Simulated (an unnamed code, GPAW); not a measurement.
# Optical response of a layer of Ga2TeS (model structure), part 2 of 2

Wanted: the polarisability per area and the absorbance of a Ga2TeS (model structure) sheet. The structure is a model built here, which may or may not match a known phase. The cell is first relaxed with the unnamed code.

GPAW 26.7.0; DFT, RPBE, plane-wave PAW (GPAW data sets), scalar-relativistic, RPA, optical limit.

So far: The structure; Relaxation.

## Step 3: Ground state

First the ground state: is it a metal or has it a gap?

This step: DFT, RPBE, plane-wave PAW (GPAW data sets), scalar-relativistic, ground state (GPAW 26.7.0).

The cell differs from the one that the last finished run ended in (c 33.552 → 20.713 Å).

Input file gs.py:

```python
from ase import Atoms
from ase.dft.bandgap import bandgap
from gpaw import GPAW, PW, FermiDirac

atoms = Atoms(['Te', 'Ga', 'Ga', 'S'],
              cell=[[3.950341068028, -0.000000002893, 0.000000000000],
                    [-1.975170531508, 3.421095719972, 0.000000000000],
                    [0.000000000000, 0.000000000000, 20.713161880000]],
              scaled_positions=[[1.000000000000, 0.000000000000, 0.383633074200],
                                [0.666666666667, 0.333333333333, 0.570450923400],
                                [0.666666666667, 0.333333333333, 0.449819985700],
                                [1.000000000000, 0.000000000000, 0.616366925800]],
              pbc=[True, True, False])
atoms.calc = GPAW(mode=PW(400), xc='RPBE', kpts={'size': (7, 7, 1), 'gamma': True},
                  occupations=FermiDirac(0.05), maxiter=150, txt='gs.txt')
print('energy (eV)', atoms.get_potential_energy())
print('Fermi level (eV)', atoms.calc.get_fermi_level())
print('valence electrons', atoms.calc.get_number_of_electrons())
print('gap (eV)', bandgap(atoms.calc, output=None)[0])
print('direct gap (eV)', bandgap(atoms.calc, direct=True, output=None)[0])
atoms.calc.write('gs.gpw')
```

Started as:

```
$ OMP_NUM_THREADS=1 python gs.py
```

Numbers of over 12 decimals in the logs are rounded to 6 here.

Output:

```text
__  _  _
 | _ |_)|_||  |
 |__||  | ||/\| - 26.7.0

Versions:
  Python: 3.12.14
  ASE:    3.29.0
  Numpy:  2.5.5
  Scipy:  1.18.1
  Libxc:  7.0.0

Input parameters:
  mode=PW(ecut=400.0),
  kpts=MonkhorstPack(size=(7, 7, 1), gamma=True),
  maxiter=150,
  occupations=Occupations(name='fermi-dirac', width=0.05, fixmagmom=False),
  xc=XC(name='RPBE')

Diagonalizing LCAO Hamiltonian
Converting LCAO to pw mode

            S
        Ga

        Ga

            Te

Atoms  # Å, Bohr magnetons
|   | symbol |        x |         y |         z |    initial magnetic moments |
| 0 |     Te | 3.950341 | -0.000000 |  7.946254 | ( 0.0000,  0.0000,  0.0000) |
| 1 |     Ga | 1.975171 |  1.140365 | 11.815842 | ( 0.0000,  0.0000,  0.0000) |
| 2 |     Ga | 1.975171 |  1.140365 |  9.317194 | ( 0.0000,  0.0000,  0.0000) |
| 3 |      S | 3.950341 | -0.000000 | 12.766908 | ( 0.0000,  0.0000,  0.0000) |

Unit cell  # Å
| periodic |         x |         y |         z |   lengths |     angles |
|      yes |  3.950341 | -0.000000 |  0.000000 |  3.950341 |  90.000000 |
|      yes | -1.975171 |  3.421096 |  0.000000 |  3.950341 |  90.000000 |
|       no |  0.000000 |  0.000000 | 20.713162 | 20.713162 | 120.000000 |

Number of symmetries: 6
Symmetry operations  # r_c * U_cc + t_c -> r_c
|   | kind |            matrix            |
| 0 |  σ   |  1, 1, 0,  0,-1, 0,  0, 0, 1 |
| 1 |  E   |  1, 0, 0,  0, 1, 0,  0, 0, 1 |
| 2 |  C3  |  0, 1, 0, -1,-1, 0,  0, 0, 1 |
| 3 |  σ   |  0,-1, 0, -1, 0, 0,  0, 0, 1 |
| 4 |  σ   | -1, 0, 0,  1, 1, 0,  0, 0, 1 |
| 5 |  C3  | -1,-1, 0,  1, 0, 0,  0, 0, 1 |

BZ-sampling:
  Number of BZ points: 49
  Number of IBZ points: 8

  Monkhorst-Pack size: [7, 7, 1]
  Monkhorst-Pack shift: [0, 0, 0]

K-points  # in reciprocal-cell coordinates
|   |                                coordinates |     weight |
| 0 | (  0.00000000,   0.00000000,   0.00000000) | 0.02040816 |
| 1 | (  0.14285714,   0.00000000,   0.00000000) | 0.12244898 |
| 2 | (  0.28571429,  -0.14285714,   0.00000000) | 0.12244898 |
| 3 | (  0.28571429,   0.00000000,   0.00000000) | 0.12244898 |
| 4 | (  0.42857143,  -0.14285714,   0.00000000) | 0.24489796 |
| 5 | (  0.42857143,   0.00000000,   0.00000000) | 0.12244898 |
| 6 | (  0.42857143,   0.28571429,   0.00000000) | 0.12244898 |
| 7 | (  0.42857143,   0.42857143,   0.00000000) | 0.12244898 |

Plane wave coefficients: 5135
Cutoff: 400.0 eV

Spin-components: 1 (collinear spins)
Bands:           15
Projectors:      20
Spin-degeneracy: 2
Datatype:        complex128

Parallelization:
  kpt:    1
  domain: 1
  band:   1

Density:
  Valence electrons: 18.0
  Components: 1
  Grid points: [20 20 96]
  Charge: 0.0  # |e|

Potential:
  Grid points: [20 20 96]

species:
  Te:
    name:    Tellurium
    id:
    Z:       52.0
    valence: 6
    core:    46
    charge:  0.0  # [|e|]
    compensation charges:
      type: gauss
      rc: 0.36  # [Å]
      lmax: 2
    cutoffs:
      filter: 2.09  # [Å]
      core: 3.17  # [Å]
    projectors
    | kind |    occ | energy [eV] | rcut [Å] |
    |   5s |  2.000 |     -15.026 |    1.180 |
    |   5p |  4.000 |      -5.917 |    1.196 |
    |    s |        |      12.185 |    1.180 |
    |    p |        |      21.294 |    1.196 |
    |    d |        |       0.000 |    1.238 |

    Using partial waves for Te as LCAO basis

  Ga:
    name:    Gallium
    id:
    Z:       31.0
    valence: 3
    core:    28
    charge:  0.0  # [|e|]
    compensation charges:
      type: gauss
      rc: 0.37  # [Å]
      lmax: 2
    cutoffs:
      filter: 2.06  # [Å]
      core: 4.17  # [Å]
    projectors
    | kind |    occ | energy [eV] | rcut [Å] |
    |   4s |  2.000 |      -8.878 |    1.164 |
    |   4p |  1.000 |      -2.543 |    1.164 |
    |    s |        |      18.334 |    1.164 |
    |    p |        |      24.668 |    1.164 |
    |    d |        |       0.000 |    1.164 |

    Using partial waves for Ga as LCAO basis

  S:
    name:    Sulfur
    id:
    Z:       16.0
    valence: 6
    core:    10
    charge:  0.0  # [|e|]
    compensation charges:
      type: gauss
      rc: 0.24  # [Å]
      lmax: 2
    cutoffs:
      filter: 1.77  # [Å]
      core: 1.66  # [Å]
    projectors
    | kind |    occ | energy [eV] | rcut [Å] |
    |   3s |  2.000 |     -17.247 |    0.974 |
    |   3p |  4.000 |      -6.991 |    0.979 |
    |    s |        |       9.964 |    0.974 |
    |    p |        |      20.220 |    0.979 |
    |    d |        |       0.000 |    0.900 |

    Using partial waves for S as LCAO basis

Reference energy: -301442.515428  # eV

eigensolver:
  PPCG
  Converge bands: occupied
  niter=2

density mixing:
  MSR1-Mixer
  Pratt-step length: 0.05
  Maximum mixing coefficient: 0.75
  Old densities: 10
  SVD Regularization: 0.005
  Good broyden scale: 1.0
  Trust region scale: 1.0
  Backstep threshold: 4.0
  History deletion threshold: 6.0
  Fourier metric: weight=20.0, sigma=0.015

occupation numbers:
  Fermi-Dirac:
    width: 0.0500  # eV

poisson solver:
  ecut: 3200.0  # eV

xc functional:
  name: RPBE with 2 nearest neighbor stencil

convergence criteria:
- Maximum [total energy] change in last 3 cyles: 0.0005 eV / valence electron
- Maximum integral of absolute [dens]ity change: 0.0001 electrons / valence electron
- Maximum integral of absolute [eigenst]ate change: 4e-08 eV^2 / valence electron
maximum number of iterations: 150

SCF iterations
|iter     |      energy | eigst |  dens |
|iter:   1||  -13.943743 | -0.38 |       |
|iter:   2||  -13.887643 | -1.80 | -0.93 |
|iter:   3||  -13.857060 | -1.91 | -0.97 |
|iter:   4||  -13.766475 | -2.25 | -1.26 |
|iter:   5||  -13.711305 | -2.46 | -1.49 |
|iter:   6||  -13.706327 | -3.02 | -1.89 |
|iter:   7||  -13.704765c| -3.84 | -2.15 |
|iter:   8||  -13.704832c| -4.76 | -2.79 |
|iter:   9||  -13.704842c| -5.66 | -3.21 |
|iter:  10||  -13.704844c| -6.35 | -3.75 |
|iter:  11||  -13.704844c| -7.09 | -4.40c|
|iter:  12||  -13.704844c| -7.61c| -4.92c|

Converged in 12 steps
Energy contributions relative to reference atoms: (reference = -301442.515428)

Energy contributions:
  Kinetic:          28.362797
  Coulomb:         -26.352581
  Zero:              0.224152
  External:          0.000000
  Xc:              -15.939211
  Entropy:          -0.000003
  Spinorbit:         0.000000
  ----------------------------
  Free energy:     -13.704845
  Extrapolated:    -13.704844

dipole moment: (-12.022200, -27.122449, -0.074994)  # |e|*Ang

Fermi level: -1.210
Eigenvalues  # (at kpt = [0.000, 0.000, 0.000])
| band index |      eig [eV] | occ [0-2] |
|          0 |       -14.805 |     2.000 |
|          1 |       -13.573 |     2.000 |
|          2 |        -7.658 |     2.000 |
|          3 |        -5.131 |     2.000 |
|          4 |        -3.655 |     2.000 |
|          5 |        -3.655 |     2.000 |
|          6 |        -2.278 |     2.000 |
|          7 |        -1.729 |     2.000 |
|          8 |        -1.729 |     2.000 |
|          9 |        -0.726 |     0.000 |
|         10 |         1.134 |     0.000 |
|         11 |         2.144 |     0.000 |
|         12 |         2.144 |     0.000 |
|         13 |         2.824 |     0.000 |
|         14 |         3.441 |     0.000 |

Gap: 1.003 eV
Transition (v -> c):
  (s=0, k=0, n=8, [0.00, 0.00, 0.00]) -> (s=0, k=0, n=9, [0.00, 0.00, 0.00])
No difference between direct/indirect transitions
vacuum-level: 3.559  # V

--- standard output ---
energy (eV) -13.704844
Fermi level (eV) -1.209943
valence electrons 18.0
gap (eV) 1.003440
direct gap (eV) 1.003440
```

Hardware: 1 thread of Arm Neoverse V2, shared host.

Read-outs, printed or worked out from the files:

| Item | Value |
| --- | --- |
| energy | -13.70 eV |
| Fermi energy | -1.210 eV |
| gap on the k-mesh | 1.003 eV |
| direct gap on the mesh | 1.003 eV |
| electrons | 18 |

There is a gap, 1.00 eV on this mesh (points off the mesh can give less), so no carriers' term is needed.

## Step 4: Bands for the response

The response needs many more empty bands than the density does.

This step: DFT, RPBE, plane-wave PAW (GPAW data sets), scalar-relativistic, bands at fixed density (GPAW 26.7.0).

Input file nscf.py:

```python
from ase.dft.bandgap import bandgap
from gpaw import GPAW, FermiDirac

calc = GPAW('gs.gpw').fixed_density(kpts={'size': (24, 24, 1), 'gamma': True}, nbands=62, convergence={'bands': 56},
                                    occupations=FermiDirac(0.001), txt='nscf.txt')
print('gap (eV)', bandgap(calc, output=None)[0])
print('direct gap (eV)', bandgap(calc, direct=True, output=None)[0])
print('top band over the Fermi level (eV)', min(calc.get_eigenvalues(kpt=k)[55] for k in range(len(calc.get_ibz_k_points()))) - calc.get_fermi_level())
calc.write('full.gpw', mode='all')
```

Started as:

```
$ OMP_NUM_THREADS=1 python nscf.py
```

Output:

```text
Diagonalizing LCAO Hamiltonian
Converting LCAO to pw mode
convergence criteria:
- Maximum integral of absolute [eigenst]ate change: 4e-08 eV^2 / valence electron
maximum number of iterations: 150

SCF iterations
|iter     |      energy | eigst |  dens |
|iter:   1||             | +3.67 |       |
|iter:   2||             | +2.31 |       |
|iter:   3||             | +1.30 |       |
|iter:   4||             | +0.05 |       |
|iter:   5||             | -1.01 |       |
|iter:   6||             | -1.83 |       |
|iter:   7||             | -2.54 |       |
|iter:   8||             | -3.25 |       |
|iter:   9||             | -3.93 |       |
|iter:  10||             | -4.63 |       |
|iter:  11||             | -5.29 |       |
|iter:  12||             | -5.95 |       |
|iter:  13||             | -6.54 |       |
|iter:  14||             | -6.98 |       |
|iter:  15||             | -7.41c|       |
SCF steps: 15
  __  _  _
 | _ |_)|_||  |
 |__||  | ||/\| - 26.7.0

Versions:
  Python: 3.12.14
  ASE:    3.29.0
  Numpy:  2.5.5
  Scipy:  1.18.1
  Libxc:  7.0.0

Input parameters:
  mode=PW(ecut=400.0),
  convergence={'bands': 56},
  gpts=array([20, 20, 96]),
  kpts=MonkhorstPack(size=(24, 24, 1), gamma=True),
  maxiter=150,
  nbands=62,
  occupations=Occupations(name='fermi-dirac', width=0.001, fixmagmom=False),
  parallel={},
  xc=XC(name='RPBE')

--- standard output ---
gap (eV) 1.003440
direct gap (eV) 1.003440
top band over the Fermi level (eV) 17.229016
```

## Step 5: Dielectric function, RPA

Transitions between filled and empty bands, summed over the zone, give the optical response, so mesh, band count and broadening shape it.

The induced potential is part of this response.

This step: DFT, RPBE, plane-wave PAW (GPAW data sets), scalar-relativistic, RPA, optical limit (GPAW 26.7.0).

Input file df.py:

```python
from gpaw.response.df import DielectricFunction

df = DielectricFunction('full.gpw', frequencies={'type': 'nonlinear', 'domega0': 0.03, 'omega2': 8},
                        ecut=50,
                        eta=0.05,
                        nbands=56,
                        truncation='2D',
                        txt='df.txt')
for direction in ['x', 'z']:
    df.get_polarizability(xc='RPA', direction=direction, filename=f'df_{direction}.csv')
```

Started as:

```
$ OMP_NUM_THREADS=1 python df.py
```

Output:

```text
Using integrator: PointIntegrator
NonLinearFrequencyDescriptor(from 0.000 to 32.111 eV, 403 points)
Nonperiodic BCs:  [False False  True]
Using integrator: PointIntegrator
NonLinearFrequencyDescriptor(from 0.000 to 32.111 eV, 403 points)
Nonperiodic BCs:  [False False  True]

Calculating chi0 body with:
    Ground state adapter containing:
    Number of spins: 1
    Number of kpoints: 576
    Number of irreducible kpoints: 61
    Number of completely occupied states: 9
    Number of partially occupied states: 9

    Linear response parametrization:
    q_c: [0.0, 0.0, 0.0]
    Number of frequency points: 403
    Planewave cutoff: 50.0
    Number of bands: 56
    Number of planewaves: 215
    Broadening (eta): 0.05

Integrating chi0 body.

Symmetries of q_c:
    Direct symmetries (Uq -> q): 6
    Indirect symmetries (TUq -> q): 6
In total 12 allowed symmetries.

61 groups of equivalent kpoints. 89.409722% reduction.

Integral kind: spectral function

Calculating chi0 optical extensions with:
    Ground state adapter containing:
    Number of spins: 1
    Number of kpoints: 576
    Number of irreducible kpoints: 61
    Number of completely occupied states: 9
    Number of partially occupied states: 9

    Linear response parametrization:
    Number of frequency points: 403
    Planewave cutoff: 50.0
    Number of bands: 56
    Number of planewaves: 215
    Broadening (eta): 0.05
Integrating chi0 head and wings.

Symmetries of q_c:
    Direct symmetries (Uq -> q): 6
    Indirect symmetries (TUq -> q): 6
In total 12 allowed symmetries.

61 groups of equivalent kpoints. 89.409722% reduction.

Integral kind: spectral function wings
```

Read-outs, printed or worked out from the files:

```
static polarisability along x : 4.600 Å
```

Some rows of df_x.csv (energy; Re and Im without local fields; Re and Im with them):

```text
0.000000, 5.339020, 0.000000, 4.600108, -0.000000
0.460735, 5.440178, 0.023705, 4.689470, 0.021082
0.943989, 5.996540, 0.269941, 5.202575, 0.260023
1.451455, 5.847957, 0.487436, 4.975001, 0.478307
1.984998, 6.530775, 0.525848, 5.484392, 0.498825
2.546682, 9.038365, 1.246987, 7.516299, 1.041052
3.138794, 10.383135, 5.512595, 8.360445, 4.453308
3.763875, 1.522218, 9.357086, 1.369152, 7.986503
4.424758, -0.805326, 10.406218, 0.389683, 9.026878
5.124608, -1.753952, 6.567794, -1.212564, 5.487116
5.866977, -3.796385, 5.768834, -2.291982, 5.627484
6.655862, -2.493398, 3.601674, -2.015275, 3.180515
7.495775, -2.522494, 2.089203, -2.150823, 2.150571
8.391833, -2.162734, 1.308404, -1.910286, 1.367631
9.349861, -1.868181, 1.277647, -1.459819, 1.239397
10.376517, -1.470249, 0.705075, -1.257845, 0.672752
11.479449, -1.283353, 0.442639, -1.136966, 0.600343
12.667487, -1.000155, 0.382433, -0.881264, 0.389063
13.950874, -0.873221, 0.312243, -0.724461, 0.357550
15.341572, -0.727797, 0.239502, -0.544959, 0.262021
16.853625, -0.606622, 0.152657, -0.501415, 0.195898
```

The absorbance of the free sheet, E ∥ x has structure finer than the step of the table below, so its rows give means over 0.5 eV, whole bins alone (the curve runs from 0 to 17.2 eV). Peaks (eV: height): 3.55: 22.9, 4.47: 20.2, 5.82: 17.8.

Sum at mesh points, not converged in k; values under the direct gap are tails of Lorentzian lines. Table of absorbance of the free sheet, E ∥ x by photon energy; means over each step:

photon energy (eV), absorbance of the free sheet, E ∥ x (%) and a bar:
```
      0.5        0.0 
      1.0        0.2 
      1.5        0.4 #
      2.0        0.7 #
      2.5        1.5 ##
      3.0        6.8 ###########
      3.5       17.6 #############################
      4.0       16.2 ###########################
      4.5       18.3 ##############################
      5.0       15.4 #########################
      5.5       14.3 #######################
      6.0       15.1 #########################
      6.5       11.9 ###################
      7.0       11.0 ##################
      7.5        9.6 ################
      8.0        8.7 ##############
      8.5        6.7 ###########
      9.0        7.2 ############
      9.5        6.5 ###########
     10.0        5.4 #########
     10.5        4.7 ########
     11.0        4.6 ########
     11.5        4.2 #######
     12.0        3.4 ######
     12.5        3.0 #####
     13.0        2.8 #####
     13.5        2.9 #####
     14.0        2.9 #####
     14.5        2.4 ####
     15.0        2.3 ####
     15.5        2.5 ####
     16.0        2.8 #####
     16.5        2.5 ####
```

The Im polarisability per area has structure finer than the step of the table below, so its rows give means over 0.5 eV, whole bins alone (the curve runs from 0 to 17.2 eV). Peaks (eV: height): E ∥ x 3.55: 13.5, 4.16: 9.12, 5.82: 5.91; E ∥ z 16.03: 1.55.

Sum at mesh points, not converged in k; values under the direct gap are tails of Lorentzian lines. Table of Im polarisability per area by photon energy; means over each step:

```
photon energy (eV)  E ∥ x (Å)  E ∥ z (Å)
               0.5     0.0261     2.8e-4
               1.0      0.357     7.7e-4
               1.5      0.434    0.00648
               2.0      0.557     0.0151
               2.5      0.957     0.0185
               3.0       3.87     0.0255
               3.5       9.79     0.0338
               4.0       7.67     0.0480
               4.5       7.97     0.0672
               5.0       5.76     0.0798
               5.5       4.81     0.0759
               6.0       4.72     0.0886
               6.5       3.28     0.0577
               7.0       2.80     0.0859
               7.5       2.24      0.109
               8.0       1.89      0.159
               8.5       1.34      0.217
               9.0       1.35      0.249
               9.5       1.16      0.266
              10.0      0.898      0.236
              10.5      0.740      0.232
              11.0      0.690      0.277
              11.5      0.594      0.369
              12.0      0.465      0.478
              12.5      0.390      0.462
              13.0      0.351      0.634
              13.5      0.353      0.847
              14.0      0.331       1.00
              14.5      0.269       1.12
              15.0      0.244       1.17
              15.5      0.264       1.39
              16.0      0.286       1.49
              16.5      0.247       1.32
```

## Step 6: Outcome

| Quantity | Value |
| --- | --- |
| static polarisability along x | 4.60 Å |

In words: At this level (RPBE, RPA) the Ga2TeS sheet has a static in-plane polarisability of 4.60 Å and absorbs 0.9 % of green light at normal incidence. On the mesh the gap is 1.00 eV and the least direct gap 1.00 eV. Excitons and phonon-assisted transitions are missing; RPBE gaps are as a rule too small, which pulls the onset down and the polarisability up. Spin-orbit coupling is left out although heavy atoms are present. The curves end at 17 eV, about where the summed bands run out. GPAW gives the polarisability directly, with the Coulomb interaction cut off across the sheet. The sum runs over mesh points 0.08 Å⁻¹ apart with no interpolation, so peaks are partly noise of the mesh; over so small a direct gap single mesh points weigh heavily, so ε∞, n and their changes from run to run can be far off.

[Machine, clock and banner lines and Python warnings are left out of the logs.]

[Logs are printed without paths, hosts, clocks, repeated set-up lines and the standing remarks that a program may print on its own settings, such as how far it seeks lower states.]

[Hosts, paths, dates, database ids (printed as entryN), source tags and the programs' standing remarks are cut or masked in the printed files.]
